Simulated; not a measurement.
# La6WO12 (R-3) as a reference phase

A reference phase for chemical potentials: La6WO12 (R-3).

Method: plane-wave PAW DFT, PBEsol; relaxation of a reference phase for chemical potentials; PAW set soft_1.

### 1. The starting structure

The structure is trigonal, space group R-3 (No. 148). The conventional cell has a = 10.297 Å, b = 10.297 Å, c = 9.924 Å, α = 90.00°, β = 90.00°, γ = 120.00°. La has 7 O at 2.33 to 2.77 Å nearest. W has 6 O at 1.95 Å nearest. O has 1 W at 1.95 Å and 3 La at 2.55 to 2.77 Å nearest. Nearest to O lie 4 La at 2.33 to 2.44 Å. Farther neighbours and most contacts between anions are not listed.

### 2. Reference phase

Cell and atoms are relaxed together, until forces and stress fall under their thresholds.

pbesol/input.yaml

```yaml
crystal:
  lattice:
    - [5.1486984, 2.9726024, 3.3080327]
    - [-5.1486984, 2.9726024, 3.3080327]
    - [0.0, -5.9452048, 3.3080327]
  atoms:
    - { symbol: La, position: [0.30400503, 0.60716805, 0.1432082] }
    - { symbol: La, position: [0.8567918, 0.69599497, 0.39283195] }
    - { symbol: La, position: [0.39283195, 0.8567918, 0.69599497] }
    - { symbol: La, position: [0.60716805, 0.1432082, 0.30400503] }
    - { symbol: La, position: [0.1432082, 0.30400503, 0.60716805] }
    - { symbol: La, position: [0.69599497, 0.39283195, 0.8567918] }
    - { symbol: W, position: [1.0, 0.0, 0.0] }
    - { symbol: O, position: [0.2821449, 0.97043213, 0.06726458] }
    - { symbol: O, position: [0.93273542, 0.7178551, 0.02956787] }
    - { symbol: O, position: [0.55865909, 0.82314893, 0.40548335] }
    - { symbol: O, position: [0.59451665, 0.44134091, 0.17685107] }
    - { symbol: O, position: [0.02956787, 0.93273542, 0.7178551] }
    - { symbol: O, position: [0.17685107, 0.59451665, 0.44134091] }
    - { symbol: O, position: [0.82314893, 0.40548335, 0.55865909] }
    - { symbol: O, position: [0.97043213, 0.06726458, 0.2821449] }
    - { symbol: O, position: [0.40548335, 0.55865909, 0.82314893] }
    - { symbol: O, position: [0.44134091, 0.17685107, 0.59451665] }
    - { symbol: O, position: [0.06726458, 0.2821449, 0.97043213] }
    - { symbol: O, position: [0.7178551, 0.02956787, 0.93273542] }
basis:
  ecutwfc: 420
  xc_grid: 2
hamiltonian:
  xc: pbesol
  pseudopotentials: { kind: paw, paw: { folder: soft_1 }, xc_functional: pbe }
kpoints:
  mp_grid: { grid: [4, 4, 4] }
scf:
  occupations: { method: fermi_dirac, width: 0.01 }
  max_iter: 150
output:
  forces: true
  stress: true
relax:
  f_tol: 0.01
  max_steps: 60
  cell: {}
checkpoint:
  write: "../pbesol.run"
  compress: false
  write_wavefunctions: false
  write_every: 100000
```

Started as:

```console
dft run input.yaml --threads 4 --pin off --max-ram 6594MiB --backend cpu --events-out ev --progress --plain --runs-dir out
```

Numbers of over 12 decimals in the logs are rounded to 6 here.

Log:

```text
[... repeated set-up lines and file paths are left out, and long positions are rounded to six places ...]
Engine: dft, aarch64-unknown-linux-gnu
Pseudopotentials: kind: paw
Pseudopotential: La, paw, valence charge 11, recommended cutoff 420 eV (normal), soft_1/La.paw
Pseudopotential: W, paw, valence charge 14, recommended cutoff 420 eV (normal), soft_1/W.paw
Pseudopotential: O, paw, valence charge 6, recommended cutoff 420 eV (normal), soft_1/O.paw
Functional definition: PBEsol
  exchange = pbesol_x
  correlation = pbesol_c
Crystal: 19 atoms, lattice volume = 303.777 Å³
Basis set: ecut = 420 eV, 5981 PW (Γ), exchange–correlation on 96×96×96 points (8 copies of the dense FFT grid, shifted against one another)
Bands: 95, of which v1, the nominal top of the filled ones, is band 76 counted from 1 (75 counted from 0)
Symmetry: 6 space group operations
Space group: R-3 (ITA 148), of the structure as read, at distance tolerance 6.7e-5 Å
k-points: 14 of 64
Non-local potential: La, projectors of the file, l = 0: 3, l = 1: 2, l = 2: 2, l = 3: 3
Non-local potential: W, projectors of the file, l = 0: 3, l = 1: 2, l = 2: 2, l = 3: 1
Non-local potential: O, projectors of the file, l = 0: 2, l = 1: 2, l = 2: 1
PAW form: soft (Blöchl's): semilocal exchange-correlation on the pseudo side does not see the compensation charge
PAW frozen core: La, regenerated for the run's functional, and the local potential with it (the file was generated under x = pbe(κ = 0.804, μ = 0.219515), c = pbe(β = 0.066725))
PAW frozen core: W, regenerated for the run's functional, and the local potential with it (the file was generated under x = pbe(κ = 0.804, μ = 0.219515), c = pbe(β = 0.066725))
PAW frozen core: O, regenerated for the run's functional, and the local potential with it (the file was generated under x = pbe(κ = 0.804, μ = 0.219515), c = pbe(β = 0.066725))
PAW one-centre angular grid: La, 590 points (default); XC on 64 Gauss nodes
PAW one-centre angular grid: W, 590 points (default); XC on 64 Gauss nodes
PAW one-centre angular grid: O, 110 points (default); XC on 64 Gauss nodes
Initial density: superposition of atomic densities (chi_scale 0.1, normalization cell, long waves kept (reshape's long-wave potential 0.17 eV rms))
Initial wavefunctions: pseudopotential atomic-orbital guess
Functional: x = pbesol(κ = 0.804, μ = 0.123457), c = pbesol(β = 0.046)
SCF iter   1: F=—  HF=-54005.371292 eV  |F-HF|=—  |Δ(HF+E_count)|=         —  Δρ=9.77e-2  dr2=9.34e1  ethr=3.10e-3  ⟨swp⟩=4.6  Hψ=4655  notcnv=0
preconditioner: auto → Resta (q_TF=auto, 2.431 Å⁻¹)  ε∞=6.4  [insulator: Δε(μ)=1.040 eV  Ē_g=10.558 eV  σ=0.010 eV  W_gap=1.00  n_scr=74 (ndim 8)  ℏωp=24.5 eV  f_vac=0.000  D(μ)=0.00/eV (n_scr^D=0)  ε∞_Penn≈6.4]
SCF iter   2: F=—  HF=-53991.334016 eV  |F-HF|=—  |Δ(HF+E_count)|=    1.40e1  Δρ=3.54e-2  dr2=1.16e1  ethr=3.10e-3  ⟨swp⟩=6.4  Hψ=3707  notcnv=0  defer=141
SCF iter   3: F=—  HF=-53989.596704 eV  |F-HF|=—  |Δ(HF+E_count)|=    1.74e0  Δρ=3.29e-2  dr2=4.54e0  ethr=3.10e-3  ⟨swp⟩=9.7  Hψ=5982  notcnv=0  defer=205
SCF iter   4: F=—  HF=-53988.816114 eV  |F-HF|=—  |Δ(HF+E_count)|=   7.81e-1  Δρ=1.31e-2  dr2=1.19e0  ethr=2.99e-3  ⟨swp⟩=4.4  Hψ=2130  notcnv=0  defer=207
SCF iter   5: F=—  HF=-53988.545526 eV  |F-HF|=—  |Δ(HF+E_count)|=   2.71e-1  Δρ=6.54e-3  dr2=1.32e-1  ethr=7.86e-4  ⟨swp⟩=7.8  Hψ=2617  notcnv=0  defer=209
SCF iter   6: F=—  HF=-53988.524048 eV  |F-HF|=—  |Δ(HF+E_count)|=   2.15e-2  Δρ=2.78e-3  dr2=2.86e-2  ethr=8.65e-5  ⟨swp⟩=5.0  Hψ=2082  notcnv=0  defer=208
SCF iter   7: F=—  HF=-53988.521260 eV  |F-HF|=—  |Δ(HF+E_count)|=   2.79e-3  Δρ=1.27e-3  dr2=5.22e-3  ethr=1.88e-5  ⟨swp⟩=5.3  Hψ=1829  notcnv=0  defer=207
SCF iter   8: F=—  HF=-53988.520494 eV  |F-HF|=—  |Δ(HF+E_count)|=   7.66e-4  Δρ=4.23e-4  dr2=8.75e-4  ethr=3.43e-6  ⟨swp⟩=3.9  Hψ=1908  notcnv=0  defer=207
SCF iter   9: F=—  HF=-53988.520490 eV  |F-HF|=—  |Δ(HF+E_count)|=   4.67e-6  Δρ=5.89e-5  dr2=2.57e-5  ethr=5.75e-7  ⟨swp⟩=4.0  Hψ=2188  notcnv=0  defer=207
SCF iter  10: F=—  HF=-53988.520445 eV  |F-HF|=—  |Δ(HF+E_count)|=   4.41e-5  Δρ=1.88e-5  dr2=1.31e-6  ethr=1.69e-8  ⟨swp⟩=2.1  Hψ=2184  notcnv=0  defer=207
SCF iter  11: F=—  HF=-53988.520446 eV  |F-HF|=—  |Δ(HF+E_count)|=   9.85e-7  Δρ=6.23e-6  dr2=1.80e-7  ethr=8.61e-10  ⟨swp⟩=2.2  Hψ=1931  notcnv=0  defer=207
SCF iter  12: F=-53988.520446 eV  HF=-53988.520446 eV  |F-HF|=3.73e-9  |Δ(HF+E_count)|=   7.61e-8  Δρ=1.41e-6  dr2=8.44e-9  ethr=6.58e-11  ⟨swp⟩=4.3  Hψ=4597  notcnv=0
SCF 1 converged in 12 iterations: F = -53988.520446 eV  dr2 = 8.44e-9
  greatest PAW one-centre occupation: 1.000 electrons in one spin orbital (limit 2), on the W atom at site 6 (counted from 0), in its partial waves of l = 0
relax step   1: F+E_penalty+E_count = -53988.52044649 eV  Δ(F+E_penalty+E_count) = +0.000e0 eV  max|allowed force component| = 4.612e-2 eV/Å  Δτ_max = 0.0000 Å  P = -2.819 GPa  Ω = 303.777 Å³  (12 SCF iters, dr2 threshold 1.00e-7 eV, accepted)
[... the SCF cycles and remarks between the steps are left out from here to the last step ...]
relax step   2: F+E_penalty+E_count = -53988.41657962 eV  Δ(F+E_penalty+E_count) = +1.039e-1 eV  max|allowed force component| = 3.028e-1 eV/Å  Δτ_max = 0.0324 Å  P = +4.817 GPa  Ω = 286.999 Å³  energy of the carried Pulay correction = +3.205e-2 eV  (8 SCF iters, dr2 threshold 1.90e-6 eV, rejected (line search))
relax step   3: F+E_penalty+E_count = -53988.58846134 eV  Δ(F+E_penalty+E_count) = -6.801e-2 eV  max|allowed force component| = 2.637e-2 eV/Å  Δτ_max = 0.0099 Å  P = -0.143 GPa  Ω = 297.818 Å³  energy of the carried Pulay correction = +1.118e-2 eV  (11 SCF iters, accepted)
relax step   4: F+E_penalty+E_count = -53988.58977460 eV  Δ(F+E_penalty+E_count) = -1.313e-3 eV  max|allowed force component| = 3.050e-2 eV/Å  Δτ_max = 0.0045 Å  P = +0.022 GPa  Ω = 297.393 Å³  energy of the carried Pulay correction = +1.198e-2 eV  (6 SCF iters, dr2 threshold 1.00e-7 eV, accepted)
relax step   5: F+E_penalty+E_count = -53988.59007254 eV  Δ(F+E_penalty+E_count) = -2.979e-4 eV  max|allowed force component| = 6.545e-3 eV/Å  Δτ_max = 0.0022 Å  P = +0.013 GPa  Ω = 297.468 Å³  energy of the carried Pulay correction = +1.184e-2 eV  (5 SCF iters, dr2 threshold 5.82e-8 eV, accepted)
relax step   6: F+E_penalty+E_count = -53988.57917319 eV  Δ(F+E_penalty+E_count) = +1.090e-2 eV  max|allowed force component| = 6.473e-3 eV/Å  Δτ_max = 0.0000 Å  P = -0.058 GPa  Ω = 297.468 Å³  stress off target by 6.63e-2 GPa  SCF on the basis re-selected at this cell (its energy is not comparable with the rows above)  (7 SCF iters)
relax step   7: F+E_penalty+E_count = -53988.57947281 eV  Δ(F+E_penalty+E_count) = -2.996e-4 eV  max|allowed force component| = 1.409e-3 eV/Å  Δτ_max = 0.0007 Å  P = -0.002 GPa  Ω = 297.339 Å³  energy of the carried Pulay correction = +2.446e-4 eV  (6 SCF iters, dr2 threshold 1.10e-8 eV, accepted)
iter 1 solved again at ethr=5.20e-8 eV; its pass at ethr=3.10e-3 eV (dr2=7.91e-5 eV) is discarded
SCF iter   1: F=—  HF=-53988.579350 eV  |F-HF|=—  |Δ(HF+E_count)|=         —  Δρ=2.79e-6  dr2=5.53e-9  ethr=5.20e-8  ⟨swp⟩=7.4  Hψ=10688  notcnv=0
eigensolver tolerance schedule: the retry pair's looser diagonalisation over-reported the residual by 14286.02 of it (diagonalisation noise at 0.32 of the residual, at the tolerance the schedule requests for it); [...]
SCF iter   2: F=—  HF=-53988.579259 eV  |F-HF|=—  |Δ(HF+E_count)|=   9.10e-5  Δρ=1.40e-6  dr2=2.73e-9  ethr=3.64e-12  ⟨swp⟩=3.0  Hψ=3331  notcnv=0
SCF iter   3: F=—  HF=-53988.579259 eV  |F-HF|=—  |Δ(HF+E_count)|=   2.12e-9  Δρ=7.22e-7  dr2=8.13e-10  ethr=1.80e-12  ⟨swp⟩=2.0  Hψ=1763  notcnv=0
SCF iter   4: F=-53988.579259 eV  HF=-53988.579259 eV  |F-HF|=8.73e-11  |Δ(HF+E_count)|=   1.06e-9  Δρ=1.64e-7  dr2=1.02e-10  ethr=1.00e-12  ⟨swp⟩=3.1  Hψ=5187  notcnv=0
SCF 8 converged in 4 iterations: F = -53988.579259 eV  dr2 = 1.02e-10
relax step   8: F+E_penalty+E_count = -53988.57925899 eV  Δ(F+E_penalty+E_count) = +2.138e-4 eV  max|allowed force component| = 1.411e-3 eV/Å  Δτ_max = 0.0000 Å  P = -0.003 GPa  Ω = 297.339 Å³  stress off target by 6.87e-3 GPa  SCF on the basis re-selected at this cell (its energy is not comparable with the rows above)  (4 SCF iters)
basis re-selected at this cell: Δ(F+E_penalty+E_count) = +2.138e-4 eV, ΔP = -0.001 GPa vs the last step (what re-selecting the basis moved, of the pressure what is left beyond the Pulay correction that the steps carried, after the strain that the cell walked [...]
SCF converged after 4 iterations
Free energy (F): -53988.579259 eV
Harris-Foulkes:  -53988.579259 eV  (|F-HF|=8.73e-11)
Internal energy: -53988.579259 eV  (E = F + TS)
E sigma→0 (E₀):  -53988.579259 eV
Fermi energy:    10.567853 eV
--- Per-component energies (eV) ---
  E_band       = -345.795443
  E_kinetic    = 3562.619373
  E_local      = -7271.226481  (includes V_loc(G=0)·N_el)
  E_nonlocal   = 1141.690303
  E_hartree    = 2774.234051
  E_xc         = -1973.343646
  E_vxc        = -2197.955840  (∫ρ·V_xc dr)
  E_paw        = -42307.348421  (= ΣΔE_a)
  E_vpaw       = -1129.399886  (= ΣTr[D̂ρ^β])
  E_aug_tail   = 0.009305  (compensation charges beyond the density's cutoff)
  E_ewald      = -9916.873272
  E_core_change = 1.659530  (= ΣΔE_core)
  E_smearing   = -0.000000  (= −TS)
  E_closure    = 0.000000  (closes the sum)
  Σ components = -53988.579259   (vs F -53988.579259, Δ=0.00e0)
--- Forces (eV/Å), atoms counted from 1 ---
  atom   1  La    -0.00068074    -0.00032785     0.00104842
  atom   2  La    -0.00062429     0.00042562    -0.00104842
  atom   3  La    -0.00005645    -0.00075346    -0.00104842
  atom   4  La     0.00005645     0.00075346     0.00104842
  atom   5  La     0.00062429    -0.00042562     0.00104842
  atom   6  La     0.00068074     0.00032785    -0.00104842
  atom   7  W     -0.00000000     0.00000000    -0.00000000
  atom   8  O     -0.00022488     0.00029327    -0.00141104
  atom   9  O      0.00014154     0.00034139     0.00141104
  atom  10  O      0.00010656     0.00135916    -0.00062114
  atom  11  O      0.00123034     0.00058730     0.00062114
  atom  12  O     -0.00036642    -0.00004812     0.00141104
  atom  13  O     -0.00112378     0.00077186     0.00062114
  atom  14  O      0.00112378    -0.00077186    -0.00062114
  atom  15  O      0.00036642     0.00004812    -0.00141104
  atom  16  O     -0.00123034    -0.00058730    -0.00062114
  atom  17  O     -0.00010656    -0.00135916     0.00062114
  atom  18  O     -0.00014154    -0.00034139    -0.00141104
  atom  19  O      0.00022488    -0.00029327     0.00141104
  max |Σ_I F_I| component: 3.25e-18 eV/Å
--- Stress (GPa, compression-positive) ---
       -0.006873      -0.000000       0.000000
        0.000000      -0.006873       0.000000
        0.000000       0.000000       0.004617
  P = ⅓ Tr σ = -0.0030 GPa (-0.030 kbar)
--- Relaxed structure (6 steps of the walk, 5 accepted, 2 SCFs on fresh bases) ---
  F+E_penalty+E_count = -53988.57925899 eV   max|allowed force component| = 1.411e-3 eV/Å   (the final SCF, on the basis selected at the relaxed cell)
  cell:  # Å, volume = 297.3391 Å³
    - [5.109618, 2.950039, 3.287642]
    - [-5.109618, 2.950039, 3.287642]
    - [-4.6572680793972085e-18, -5.900079, 3.287642]
  atoms:
    - { symbol: La, position: [0.303668, 0.608155, 0.142987] }
    - { symbol: La, position: [0.857013, 0.696332, 0.391845] }
    - { symbol: La, position: [0.391845, 0.857013, 0.696332] }
    - { symbol: La, position: [0.608155, 0.142987, 0.303668] }
    - { symbol: La, position: [0.142987, 0.303668, 0.608155] }
    - { symbol: La, position: [0.696332, 0.391845, 0.857013] }
    - { symbol: W, position: [1.0, 5.551115123125783e-17, 0.0] }
    - { symbol: O, position: [0.283280, 0.969921, 0.066714] }
    - { symbol: O, position: [0.933286, 0.716720, 0.030079] }
    - { symbol: O, position: [0.557259, 0.823033, 0.405300] }
    - { symbol: O, position: [0.594700, 0.442741, 0.176967] }
    - { symbol: O, position: [0.030079, 0.933286, 0.716720] }
    - { symbol: O, position: [0.176967, 0.594700, 0.442741] }
    - { symbol: O, position: [0.823033, 0.405300, 0.557259] }
    - { symbol: O, position: [0.969921, 0.066714, 0.283280] }
    - { symbol: O, position: [0.405300, 0.557259, 0.823033] }
    - { symbol: O, position: [0.442741, 0.176967, 0.594700] }
    - { symbol: O, position: [0.066714, 0.283280, 0.969921] }
    - { symbol: O, position: [0.716720, 0.030079, 0.933286] }
```

It took 63 s on 4 threads of Arm Neoverse V2, shared host; peak memory 1.2 GiB; 4.1 min of CPU time.

Relaxation path:

| step | energy less that of the first step (eV) | largest force component (eV/Å) | pressure (GPa) | volume (Å³) |
| --- | --- | --- | --- | --- |
| 1 | 0.0000 | 0.0461 | -2.82 | 303.78 |
| 2 | 0.1039 | 0.3028 | 4.82 | 287.00 |
| 3 | -0.0680 | 0.0264 | -0.14 | 297.82 |
| 4 | -0.0693 | 0.0305 | 0.02 | 297.39 |
| 5 | -0.0696 | 0.0065 | 0.01 | 297.47 |
| 6 | -0.0587 | 0.0065 | -0.06 | 297.47 |
| 7 | -0.0590 | 0.0014 | 0.00 | 297.34 |
| 8* | -0.0588 | 0.0014 | 0.00 | 297.34 |

Relaxation steps marked * repeat the geometry before them on a plane-wave basis chosen anew for their cell, so energy and pressure can jump there. The log counts 2 steps on a newly chosen plane-wave basis, not all of them marked here; energy and pressure can jump at such steps. Relaxation step 2 was tried and not accepted.

The run keeps the 6 symmetry operations that it works with, so distortions that break them were not tested.

| conventional cell, symmetrised | before | after | change |
| --- | --- | --- | --- |
| a (Å) | 10.297 | 10.219 | -0.8 % |
| b (Å) | 10.297 | 10.219 | -0.8 % |
| c (Å) | 9.924 | 9.863 | -0.6 % |
| volume (Å³/atom) | 15.99 | 15.65 | -2.1 % |

The relaxed structure:

```
La W O
1.0
     5.10962    2.95004    3.28764
    -5.10962    2.95004    3.28764
     0.00000   -5.90008    3.28764
La W O
6 1 12
Direct
  0.30367 0.60816 0.14299
  0.85701 0.69633 0.39184
  0.39184 0.85701 0.69633
  0.60816 0.14299 0.30367
  0.14299 0.30367 0.60816
  0.69633 0.39184 0.85701
  0.00000 0.00000 0.00000
  0.28328 0.96992 0.06671
  0.93329 0.71672 0.03008
  0.55726 0.82303 0.40530
  0.59470 0.44274 0.17697
  0.03008 0.93329 0.71672
  0.17697 0.59470 0.44274
  0.82303 0.40530 0.55726
  0.96992 0.06671 0.28328
  0.40530 0.55726 0.82303
  0.44274 0.17697 0.59470
  0.06671 0.28328 0.96992
  0.71672 0.03008 0.93329
```

Numbers from this step:

| Property | Result |
| --- | --- |
| energy per atom on the program's zero | -2841.5042 eV |

The relaxation ends with a largest force component of 0.0014 eV/Å and a pressure of 0.00 GPa.

### 3. Outcome

```json
{"formation energy from La (dhcp), W (bcc) and O (O2 molecule)": "-3.298 eV/atom", "volume per atom, start and end": "15.99 and 15.65 Å³", "cell vectors at the end, lengths": "6.754, 6.754, 6.754 Å"}
```

In words: The cell shrank by 2.1 % in volume. First to last step the energy falls by 0.059 eV, across changes of basis; the largest move, 0.010 Å, is that of O9 and 5 other atoms alike. The energy per atom is on the program's own zero and has a meaning only in differences between runs alike.

[Logs are printed without paths, hosts, clocks, repeated set-up lines and the standing remarks that a program may print on its own settings, such as how far it seeks lower states.]

[Elemental Th, Pa, Ac and Ra were run at their measured lattice, without relaxation.]

[Hosts, paths, dates, database ids (printed as entryN), source tags and the programs' standing remarks are cut or masked in the printed files.]
